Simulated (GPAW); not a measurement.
# Sn K edge of SnP (I4mm): cell size and cost

How large a supercell does the Sn K edge of SnP (I4mm) need, and what does it cost? The absorber has 1 P at 2.55 Å and 4 P at 2.74 Å (distorted square pyramidal, site symmetry 4mm).

The runs were made apart and are set side by side; the one with the holes farthest apart serves as the reference. All curves get a further Gaussian of 1.5 eV full width, so that line shapes and meshes matter less.

## (1) Cost and result by level

| run | hole distance (Å) | k mesh | core time | raw zero (eV) | zero less the added terms (eV) | r.m.s. from the reference after the best shift (%) |
| --- | --- | --- | --- | --- | --- | --- |
| GPAW LDA, 8 atoms | 5.4 | 5×5×5 | 4 min | 29255.9 | - | 0 |
| GPAW LDA, 12 atoms | 6.8 | 3×3×3 | 9.2 min | 29255.8 | - | - |

Times are from shared hosts.

| E (eV) | GPAW LDA, 8 atoms | GPAW LDA, 12 atoms |
| --- | --- | --- |
| -2.00 | 0.49 | 0.47 |
| -1.25 | 0.62 | 0.59 |
| -0.50 | 0.74 | 0.71 |
| 0.25 | 0.87 | 0.84 |
| 1.00 | 0.98 | 0.95 |
| 1.75 | 1.08 | 1.06 |
| 2.50 | 1.16 | 1.14 |
| 3.25 | 1.21 | 1.20 |
| 4.00 | 1.24 | 1.23 |
| 4.75 | 1.24 | 1.24 |
| 5.50 | 1.22 | 1.23 |
| 6.25 | 1.19 | 1.20 |
| 7.00 | 1.16 | 1.17 |
| 7.75 | 1.11 | 1.13 |
| 8.50 | 1.07 | 1.08 |
| 9.25 | 1.03 | 1.04 |
| 10.00 | 0.99 | 1.00 |
| 10.75 | 0.96 | 0.97 |
| 11.50 | 0.94 | 0.94 |
| 12.25 | 0.92 | 0.92 |
| 13.00 | 0.90 | 0.90 |
| 13.75 | 0.89 | 0.89 |
| 14.50 | 0.88 | 0.87 |
| 15.25 | 0.87 | 0.86 |
| 16.00 | 0.86 | 0.85 |
| 16.75 | 0.84 | 0.84 |
| 17.50 | 0.83 | 0.83 |
| 18.25 | 0.82 | 0.82 |
| 19.00 | 0.81 | 0.81 |
| 19.75 | 0.80 | 0.80 |
| 20.50 | 0.79 | 0.79 |
| 21.25 | 0.78 | 0.79 |
| 22.00 | 0.78 | 0.78 |
| 22.75 | 0.77 | 0.78 |
| 23.50 | 0.78 | 0.78 |
| 24.25 | 0.78 | 0.78 |
| 25.00 | 0.79 | 0.78 |
| 25.75 | 0.79 | 0.79 |
| 26.50 | 0.80 | 0.79 |
| 27.25 | 0.80 | 0.80 |
| 28.00 | 0.81 | 0.80 |
| 28.75 | 0.81 | 0.80 |
| 29.50 | 0.80 | 0.80 |
| 30.25 | 0.80 | 0.79 |

## (2) Reading

The smallest cell differs from the reference by 0 % r.m.s. after a shift of 0.2 eV at 0.44 of its cost, so it already gives the shape. Its highest intensity below 24 eV lies at 4.6 eV against 4.8 eV. Whether the reference itself is converged wasn't tested.

The script folds with a Gaussian, whereas the core hole's own line is a Lorentzian, so the onset is too steep and the first peak too high. Lifetime broadening is put in by hand, and intensities beyond about 20 eV depend on it. An odd electron count makes a spin-paired run metallic (right for a metal, not for a magnetic or distorted insulator) in SnP (I4mm) and SnP (I4mm). Some cells keep the holes under 6.5 Å apart, so shapes are probably not fully converged. The structures are entries of the Crystallography Open Database, used as given.

Wall times in the study that this comes from, which may hold more runs than are used here (GPAW, LDA, SnP, cutoff 430 eV), on shared hosts:

| run | atoms | k-mesh | spectrum's k-mesh | empty bands | core hole | hardware | wall time |
| --- | --- | --- | --- | --- | --- | --- | --- |
| SCF | 2 | 9×9×9 | – | – | – | 4 MPI ranks of Arm Neoverse V2 | 5.7 s |
| SCF | 12 | 3×3×3 | – | – | – | 4 MPI ranks of Arm Neoverse V2 | 29 s |
| core-level spectrum | 12 | 3×3×3 | 3×3×3 | 159 | XCH | 4 MPI ranks of Arm Neoverse V2 | 2.3 min |
| SCF | 2 | 9×9×9 | – | – | – | 4 MPI ranks of Intel Xeon Platinum 8488C (Sapphire Rapids) | 6.9 s |
| SCF | 8 | 5×5×5 | – | – | – | 4 MPI ranks of Intel Xeon Platinum 8488C (Sapphire Rapids) | 24 s |
| core-level spectrum | 8 | 5×5×5 | 5×5×5 | 107 | XCH | 4 MPI ranks of Intel Xeon Platinum 8488C (Sapphire Rapids) | 61 s |

[Hosts, paths, dates, database ids (printed as entryN), source tags and the programs' standing remarks are cut or masked in the printed files.]
